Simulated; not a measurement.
**Collinear magnetic orders of EuAgP**

Wanted: the moments of EuAgP and the energy of each order that was tried.

Program: an electronic-structure code. Level of theory: PBE with U = 4.8 eV on Eu f; plane-wave spin-polarised DFT, collinear, default PAW files, self-consistent single point. Results are calculated unless marked as measured.

## 1. Set-up

Symmetry: P6_3/mmc, No. 194, hexagonal system. The conventional cell has a = 4.395 Å, b = 4.395 Å, c = 8.057 Å, α = 90.00°, β = 90.00°, γ = 120.00°. Nearest to Eu lie 6 P at 3.24 Å and 6 Ag at 3.24 Å. Nearest to Ag lie 3 P at 2.54 Å and 6 Eu at 3.24 Å. P has 3 Ag at 2.54 Å and 6 Eu at 3.24 Å nearest. Farther neighbours are not listed.

## 2. Order 1, typed as ferro ++

A self-consistent run from these starting moments shows which magnetic state they lead to.

All moments start parallel, the simplest order.

Input file input.yaml:

```yaml
crystal:
  lattice:
    - [4.395, 0.0, 0.0]
    - [-2.1975, 3.8061816496, 0.0]
    - [0.0, 0.0, 8.057]
  atoms:
    - { symbol: Eu, position: [0.0, 0.0, 0.0], spin: 7.0 }
    - { symbol: Eu, position: [0.0, 0.0, 0.5], spin: 7.0 }
    - { symbol: Ag, position: [0.3333333333, 0.6666666667, 0.75] }
    - { symbol: Ag, position: [0.6666666667, 0.3333333333, 0.25] }
    - { symbol: P, position: [0.3333333333, 0.6666666667, 0.25] }
    - { symbol: P, position: [0.6666666667, 0.3333333333, 0.75] }
magnetization:
  spin_polarized: true
kpoints:
  mp_grid: { grid: [12, 12, 6] }
hamiltonian:
  xc: pbe
  hubbard: { sites: [{ species: Eu, l: f, u_eff: 4.8 }] }
scf:
  occupations: { method: fermi_dirac, width: 0.15 }
  lower_state_search: "off"
checkpoint:
  write: ground.run
  compress: false
  write_wavefunctions: false
  write_every: 100000
```

Started as:

```bash
$ dft run input.yaml --threads 4 --pin off --max-ram 8192MiB --backend cpu --events-out ev --progress --plain --runs-dir out
```

Numbers of over 12 decimals in the logs are rounded to 6 here.

Output:

```text
Eu: projections on atomic orbitals take those of the free atom [Kr 4d10] 4f7 5s2 5p6 5d0 6s2, of charge +0.00 (hamiltonian.pseudopotentials.projection_atoms); the dataset's partial waves leave at most 1.0e-3 of an orbital's norm unspanned inside its sphere
Ag: projections on atomic orbitals take those of the free atom [Ar 3d10] 4s2 4p6 4d10 5s1, of charge +0.00 (hamiltonian.pseudopotentials.projection_atoms); the dataset's partial waves leave at most 1.2e-5 of an orbital's norm unspanned inside its sphere
P: projections on atomic orbitals take those of the free atom [Ne] 3s2 3p3, of charge +0.00 (hamiltonian.pseudopotentials.projection_atoms); the dataset's partial waves leave at most 1.0e-7 of an orbital's norm unspanned inside its sphere
band count auto-derived: 59, from the close of a first SCF at 58 (N_el = 82.0; filled up to band 41; 58 by the electrons, moments and atoms)
Engine: dft, aarch64-unknown-linux-gnu
Pseudopotentials: kind: paw
Pseudopotential: Eu, paw, valence charge 17, recommended cutoff 420 eV (normal), Eu.paw
Pseudopotential: Ag, paw, valence charge 19, recommended cutoff 420 eV (normal), Ag.paw
Pseudopotential: P, paw, valence charge 5, recommended cutoff 420 eV (normal), P.paw
Functional definition: PBE
  parameter kappa = 0.804
  parameter beta = 0.066725
  exchange = pbe_x(kappa = kappa, mu = beta*pi^2/3)
  correlation = pbe_c(beta = beta)
Crystal: 6 atoms, lattice volume = 134.779 Å³
Basis set: ecut = 420 eV, 2649 PW (Γ)
Bands: 58, of which v1, the nominal top of the filled ones, is band 41 counted from 1 (40 counted from 0)
Symmetry: 24 space group operations
Space group: P63/mmc (ITA 194), of the structure as read, at distance tolerance 5.1e-5 Å
Magnetic group: BNS 194.263 (UNI 1493), of the structure as read, at distance tolerance 5.1e-5 Å
k-points: 76 of 864
Non-local potential: Eu, projectors of the file, l = 0: 3, l = 1: 2, l = 2: 2, l = 3: 3
Non-local potential: Ag, projectors of the file, l = 0: 3, l = 1: 2, l = 2: 2, l = 3: 1
Non-local potential: P, projectors of the file, l = 0: 2, l = 1: 2, l = 2: 2
PAW form: soft (Blöchl's): semilocal exchange-correlation on the pseudo side does not see the compensation charge
PAW one-centre angular grid: Eu, 590 points (default); XC on 64 Gauss nodes
PAW one-centre angular grid: Ag, 590 points (default); XC on 64 Gauss nodes
PAW one-centre angular grid: P, 110 points (default); XC on 64 Gauss nodes
Initial density: superposition of atomic densities (chi_scale 0.1, normalization cell)
Starting moments: Σ|m| = 14 μB on 2 of 6 sites
Initial wavefunctions: pseudopotential atomic-orbital guess
Functional: x = pbe(κ = 0.804, μ = 0.219515), c = pbe(β = 0.066725)
SCF iter   1: F=—  HF=-34228.212082 eV  |F-HF|=—  |Δ(HF+E_count)|=         —  Δρ=2.53e-1 (↑2.53e-1 ↓1.91e-1)  dr2=1.69e1  dr2_m=5.91e1  M=14.265 μB ∫|m|=15.119 μB  β_m=1.00  ethr=3.10e-3  ⟨swp⟩=6.3  Hψ=31440  notcnv=0
preconditioner: auto → Kerker (q_TF=auto, 2.511 Å⁻¹)  [metal: Δε(μ)=0.022 eV  Ē_g=10.288 eV  σ=0.150 eV  W_gap=0.04  n_scr=36 (ndim 8)  ℏωp=25.2 eV  f_vac=0.000  D(μ)=1.49/eV (n_scr^D=2)]
spin=Collinear: Kerker preconditioning applied to the charge; magnetization (m = ρ↑ − ρ↓) channel mixes plain (no charge-response kernel on spin).
SCF iter   2: F=—  HF=-34213.506460 eV  |F-HF|=—  |Δ(HF+E_count)|=    1.47e1  Δρ=4.67e-2 (↑4.67e-2 ↓2.44e-2)  dr2=3.46e0  dr2_m=1.15e0  M=14.037 μB ∫|m|=14.621 μB  β_m=1.00  ethr=3.10e-3  ⟨swp⟩=3.6  Hψ=23184  notcnv=0  defer=33
SCF iter   3: F=—  HF=-34219.690520 eV  |F-HF|=—  |Δ(HF+E_count)|=    6.18e0  Δρ=1.38e-2 (↑1.38e-2 ↓8.77e-3)  dr2=7.42e-1  dr2_m=2.72e-2  M=14.017 μB ∫|m|=14.437 μB  β_m=1.00  ethr=3.10e-3  ⟨swp⟩=3.8  Hψ=22474  notcnv=0  defer=687
SCF iter   4: F=—  HF=-34222.286973 eV  |F-HF|=—  |Δ(HF+E_count)|=    2.60e0  Δρ=1.29e-2 (↑1.29e-2 ↓5.18e-3)  dr2=2.68e-1  dr2_m=3.80e-2  M=14.010 μB ∫|m|=14.366 μB  β_m=0.30  ethr=9.04e-4  ⟨swp⟩=3.7  Hψ=21952  notcnv=0  defer=714
SCF iter   5: F=—  HF=-34226.951537 eV  |F-HF|=—  |Δ(HF+E_count)|=    4.66e0  Δρ=4.89e-3 (↑3.02e-3 ↓4.89e-3)  dr2=4.23e-2  dr2_m=1.29e-2  M=14.017 μB ∫|m|=14.377 μB  β_m=1.00  ethr=3.27e-4  ⟨swp⟩=2.7  Hψ=14843  notcnv=0  defer=711
SCF iter   6: F=—  HF=-34228.398647 eV  |F-HF|=—  |Δ(HF+E_count)|=    1.45e0  Δρ=2.60e-3 (↑1.67e-3 ↓2.60e-3)  dr2=1.96e-2  dr2_m=1.14e-3  M=14.017 μB ∫|m|=14.365 μB  β_m=1.00  ethr=5.16e-5  ⟨swp⟩=2.1  Hψ=15405  notcnv=0  defer=708
SCF iter   7: F=—  HF=-34229.169873 eV  |F-HF|=—  |Δ(HF+E_count)|=   7.71e-1  Δρ=3.12e-3 (↑3.12e-3 ↓1.15e-3)  dr2=7.02e-3  dr2_m=4.83e-3  M=14.014 μB ∫|m|=14.346 μB  β_m=0.30  ethr=2.39e-5  ⟨swp⟩=2.6  Hψ=14673  notcnv=0  defer=708
SCF iter   8: F=—  HF=-34229.463391 eV  |F-HF|=—  |Δ(HF+E_count)|=   2.94e-1  Δρ=1.72e-3 (↑1.72e-3 ↓1.12e-3)  dr2=1.18e-3  dr2_m=2.36e-3  M=14.015 μB ∫|m|=14.348 μB  β_m=0.30  ethr=8.57e-6  ⟨swp⟩=2.1  Hψ=14239  notcnv=0  defer=705
SCF iter   9: F=—  HF=-34229.605239 eV  |F-HF|=—  |Δ(HF+E_count)|=   1.42e-1  Δρ=1.17e-3 (↑9.34e-4 ↓1.17e-3)  dr2=2.60e-4  dr2_m=1.31e-3  M=14.016 μB ∫|m|=14.349 μB  β_m=1.00  ethr=1.44e-6  ⟨swp⟩=2.1  Hψ=13224  notcnv=0  defer=705
SCF iter  10: F=—  HF=-34229.680279 eV  |F-HF|=—  |Δ(HF+E_count)|=   7.50e-2  Δρ=4.05e-4 (↑2.39e-4 ↓4.05e-4)  dr2=2.36e-4  dr2_m=6.41e-5  M=14.016 μB ∫|m|=14.352 μB  β_m=0.30  ethr=3.17e-7  ⟨swp⟩=3.0  Hψ=14691  notcnv=0  defer=705
Mixer restart at iter 10: flushing history
spin-set hold released at iteration 10 (settled: charge residual and site-moment steps within their bounds): the magnetisation degrees of freedom join the quasi-Newton model from the next iteration; the mixer history was flushed
SCF iter  11: F=—  HF=-34229.710464 eV  |F-HF|=—  |Δ(HF+E_count)|=   3.02e-2  Δρ=4.50e-4 (↑2.28e-4 ↓4.50e-4)  dr2=1.14e-4  dr2_m=1.23e-4  M=14.016 μB ∫|m|=14.351 μB  β_m=0.63  ethr=2.88e-7  ⟨swp⟩=2.0  Hψ=12733  notcnv=0  defer=705
SCF iter  12: F=—  HF=-34229.741030 eV  |F-HF|=—  |Δ(HF+E_count)|=   3.06e-2  Δρ=2.37e-4 (↑2.37e-4 ↓2.29e-4)  dr2=4.68e-6  dr2_m=6.66e-5  M=14.016 μB ∫|m|=14.348 μB  β_m=0.82  ethr=1.39e-7  ⟨swp⟩=3.0  Hψ=16865  notcnv=0  defer=703
SCF iter  13: F=—  HF=-34229.741095 eV  |F-HF|=—  |Δ(HF+E_count)|=   6.51e-5  Δρ=1.10e-4 (↑1.10e-4 ↓4.33e-5)  dr2=6.14e-6  dr2_m=7.00e-6  M=14.016 μB ∫|m|=14.348 μB  β_m=0.91  ethr=5.71e-9  ⟨swp⟩=2.4  Hψ=15113  notcnv=0  defer=706
SCF iter  14: F=—  HF=-34229.741100 eV  |F-HF|=—  |Δ(HF+E_count)|=   5.32e-6  Δρ=8.62e-5 (↑8.62e-5 ↓1.08e-5)  dr2=8.94e-6  dr2_m=2.15e-6  M=14.016 μB ∫|m|=14.349 μB  β_m=0.65  ethr=5.71e-9  ⟨swp⟩=2.0  Hψ=13245  notcnv=0  defer=706
SCF iter  15: F=—  HF=-34229.741095 eV  |F-HF|=—  |Δ(HF+E_count)|=   5.12e-6  Δρ=1.59e-5 (↑1.59e-5 ↓5.67e-6)  dr2=5.40e-7  dr2_m=9.20e-8  M=14.016 μB ∫|m|=14.349 μB  β_m=0.83  ethr=5.71e-9  ⟨swp⟩=2.0  Hψ=11753  notcnv=0  defer=706
SCF iter  16: F=-34229.741095 eV  HF=-34229.741095 eV  |F-HF|=5.07e-8  |Δ(HF+E_count)|=   1.81e-7  Δρ=3.22e-6 (↑3.22e-6 ↓2.63e-6)  dr2=9.25e-8  dr2_m=7.12e-10  M=14.016 μB ∫|m|=14.349 μB  ethr=1.22e-10  ⟨swp⟩=9.4  Hψ=43637  notcnv=0
SCF 1, on 58 bands, converged in 16 iterations: F = -34229.741095 eV; the run's SCF on all bands comes behind
  greatest PAW one-centre occupation: 1.000 electrons in one spin orbital (limit 2), on the Ag atom at site 3 (counted from 0), in its partial waves of l = 0
The result of the SCF on 58 bands, without forces or a stress, told ahead of the SCF on all bands, whose result is the run's:
SCF converged after 16 iterations
Magnetization: 14.0162 μB (48.0081 up, 33.9919 down)
Absolute magnetization: 14.3503 μB (∫|ρ↑−ρ↓|, with the PAW one-centre terms)
Spin contamination: 0.0448 ħ² per cell (⟨S²⟩ above its minimum at these occupations)
Per-site moments (μB) at R_I (Å): [(6.908172, 1.336390), (6.908172, 1.336390), (-0.010073, 1.046700), (-0.010073, 1.046700), (-0.058063, 1.046700), (-0.058063, 1.046700)]
Free energy (F): -34229.741095 eV
Harris-Foulkes:  -34229.741095 eV  (|F-HF|=5.07e-8)
Internal energy: -34229.701460 eV  (E = F + TS)
E sigma→0 (E₀):  -34229.721278 eV
Entropy (-TS):   -0.039635 eV (-6.606 meV/atom)
Fermi energy:    12.434206 eV
--- Per-component energies (eV) ---
  E_band       = -601.562839
  E_kinetic    = 1897.938548
  E_local      = -9846.104598  (includes V_loc(G=0)·N_el)
  E_nonlocal   = 1182.493560
  E_hartree    = 4242.469758
  E_xc         = -848.767516
  E_vxc        = -999.344124  (∫ρ·V_xc dr)
  E_hubbard    = 0.247235  (on-site DFT+U / exact-exchange correction)
  E_vhub       = -32.993733  (the Hubbard potential's part of the band-sum identity)
  E_paw        = -21723.081197  (= ΣΔE_a)
  E_vpaw       = -1288.471434  (= ΣTr[D̂ρ^β])
  E_aug_tail   = 0.000628  (compensation charges beyond the density's cutoff)
  E_ewald      = -9134.897877
  E_smearing   = -0.039635  (= −TS)
  E_closure    = 0.000000  (closes the sum)
  Σ components = -34229.741095   (vs F -34229.741095, Δ=0.00e0)
--- Band table (eV; the first three rows and the last of 152) ---
  k-point 0 ↑: bands = [... 37 lower, 10.8936, 10.8936, 10.8968, 10.8987, 10.9055, 10.9055, 11.5137, 11.5137, ... 13 higher]
  k-point 1 ↑: bands = [... 37 lower, 10.8587, 10.8587, 10.8923, 10.8923, 10.8968, 10.8986, 11.5805, 11.6071, ... 13 higher]
  k-point 2 ↑: bands = [... 37 lower, 10.8432, 10.8721, 10.8783, 10.8783, 10.8972, 10.8982, 11.2082, 11.8335, ... 13 higher]
  k-point 75 ↓: bands = [... 37 lower, 15.8127, 16.6463, 16.6463, 17.0988, 17.0988, 18.1176, 18.1176, 18.2777, ... 13 higher]
Bands: 59, of which v1, the nominal top of the filled ones, is band 41 counted from 1 (40 counted from 0)
Initial density: handed on by an earlier stage of this run
Starting moments: Σ|m| = 14 μB on 2 of 6 sites; this step starts from the density that it was given
iter 1 solved again at ethr=1.17e-7 eV; its pass at ethr=3.10e-3 eV (dr2=9.58e-5 eV) is discarded
SCF iter   1: F=—  HF=-34229.741095 eV  |F-HF|=—  |Δ(HF+E_count)|=         —  Δρ=3.28e-6 (↑3.28e-6 ↓2.65e-6)  dr2=9.20e-8  dr2_m=7.93e-10  M=14.016 μB ∫|m|=14.349 μB  β_m=0.30  ethr=1.17e-7  ⟨swp⟩=5.6  Hψ=70229  notcnv=0
preconditioner: auto → Kerker (q_TF=auto, 2.511 Å⁻¹)  [metal: Δε(μ)=0.029 eV  Ē_g=11.765 eV  σ=0.150 eV  W_gap=0.05  n_scr=36 (ndim 8)  ℏωp=25.2 eV  f_vac=0.000  D(μ)=0.42/eV (n_scr^D=0)]
spin=Collinear: Kerker preconditioning applied to the charge; magnetization (m = ρ↑ − ρ↓) channel mixes plain (no charge-response kernel on spin).
SCF iter   2: F=-34229.741095 eV  HF=-34229.741095 eV  |F-HF|=2.44e-8  |Δ(HF+E_count)|=   1.40e-7  Δρ=2.05e-6 (↑1.84e-6 ↓2.05e-6)  dr2=5.93e-8  dr2_m=8.34e-11  M=14.016 μB ∫|m|=14.349 μB  ethr=1.12e-10  ⟨swp⟩=7.6  Hψ=35380  notcnv=0
SCF 2 converged in 2 iterations: F = -34229.741095 eV  dr2 = 5.93e-8
SCF converged after 18 iterations (16 of them on 58 bands)
Magnetization: 14.0162 μB (48.0081 up, 33.9919 down)
Absolute magnetization: 14.3503 μB (∫|ρ↑−ρ↓|, with the PAW one-centre terms)
Spin contamination: 0.0448 ħ² per cell (⟨S²⟩ above its minimum at these occupations)
Per-site moments (μB) at R_I (Å): [(6.908167, 1.336390), (6.908167, 1.336390), (-0.010072, 1.046700), (-0.010072, 1.046700), (-0.058062, 1.046700), (-0.058062, 1.046700)]
Free energy (F): -34229.741095 eV
Harris-Foulkes:  -34229.741095 eV  (|F-HF|=2.44e-8)
Internal energy: -34229.701459 eV  (E = F + TS)
E sigma→0 (E₀):  -34229.721277 eV
Entropy (-TS):   -0.039637 eV (-6.606 meV/atom)
Fermi energy:    12.434221 eV
--- Per-component energies (eV) ---
  E_band       = -601.559392
  E_kinetic    = 1897.938425
  E_local      = -9846.095190  (includes V_loc(G=0)·N_el)
  E_nonlocal   = 1182.491113
  E_hartree    = 4242.462149
  E_xc         = -848.767709
  E_vxc        = -999.344396  (∫ρ·V_xc dr)
  E_hubbard    = 0.247249  (on-site DFT+U / exact-exchange correction)
  E_vhub       = -32.993736  (the Hubbard potential's part of the band-sum identity)
  E_paw        = -21723.080246  (= ΣΔE_a)
  E_vpaw       = -1288.470118  (= ΣTr[D̂ρ^β])
  E_aug_tail   = 0.000628  (compensation charges beyond the density's cutoff)
  E_ewald      = -9134.897877
  E_smearing   = -0.039637  (= −TS)
  E_closure    = -0.000000  (closes the sum)
  Σ components = -34229.741095   (vs F -34229.741095, Δ=0.00e0)
--- Band table (eV; the first three rows and the last of 152) ---
  k-point 0 ↑: bands = [... 37 lower, 10.8937, 10.8937, 10.8969, 10.8988, 10.9056, 10.9056, 11.5137, 11.5137, ... 14 higher]
  k-point 1 ↑: bands = [... 37 lower, 10.8587, 10.8587, 10.8923, 10.8923, 10.8969, 10.8987, 11.5805, 11.6071, ... 14 higher]
  k-point 2 ↑: bands = [... 37 lower, 10.8433, 10.8721, 10.8784, 10.8784, 10.8973, 10.8983, 11.2082, 11.8335, ... 14 higher]
  k-point 75 ↓: bands = [... 37 lower, 15.8127, 16.6463, 16.6463, 17.0988, 17.0988, 18.1176, 18.1176, 18.2777, ... 14 higher]
Occupation matrices written to <dir>
```

Elapsed: 50 s, on 4 threads of Arm Neoverse V2, shared host; peak memory 1.2 GiB.

The column dr2 measures how far the density is from self-consistency, as an energy; F and HF (Harris–Foulkes) agree once it is small.

Site moment by atom:

```
atom  site moment (μB)
 Eu1              6.91
 Eu2              6.91
 Ag3             -0.01
 Ag4             -0.01
  P5             -0.06
  P6             -0.06
```

The run ends ferromagnetic, with moments up to 6.91 μB.

[end of part 1 of 2]

[Logs and program files are shortened in this print: banners, set-up blocks, solver, clock and traceback lines can be left out without a mark of their own.]

[Logs are printed without paths, hosts, clocks, repeated set-up lines and the standing remarks that a program may print on its own settings, such as how far it seeks lower states.]

[Hosts, paths, dates, database ids (printed as entryN), source tags and the programs' standing remarks are cut or masked in the printed files.]

[Where a cell is said to come from a database of computed structures, the database is the Materials Project.]
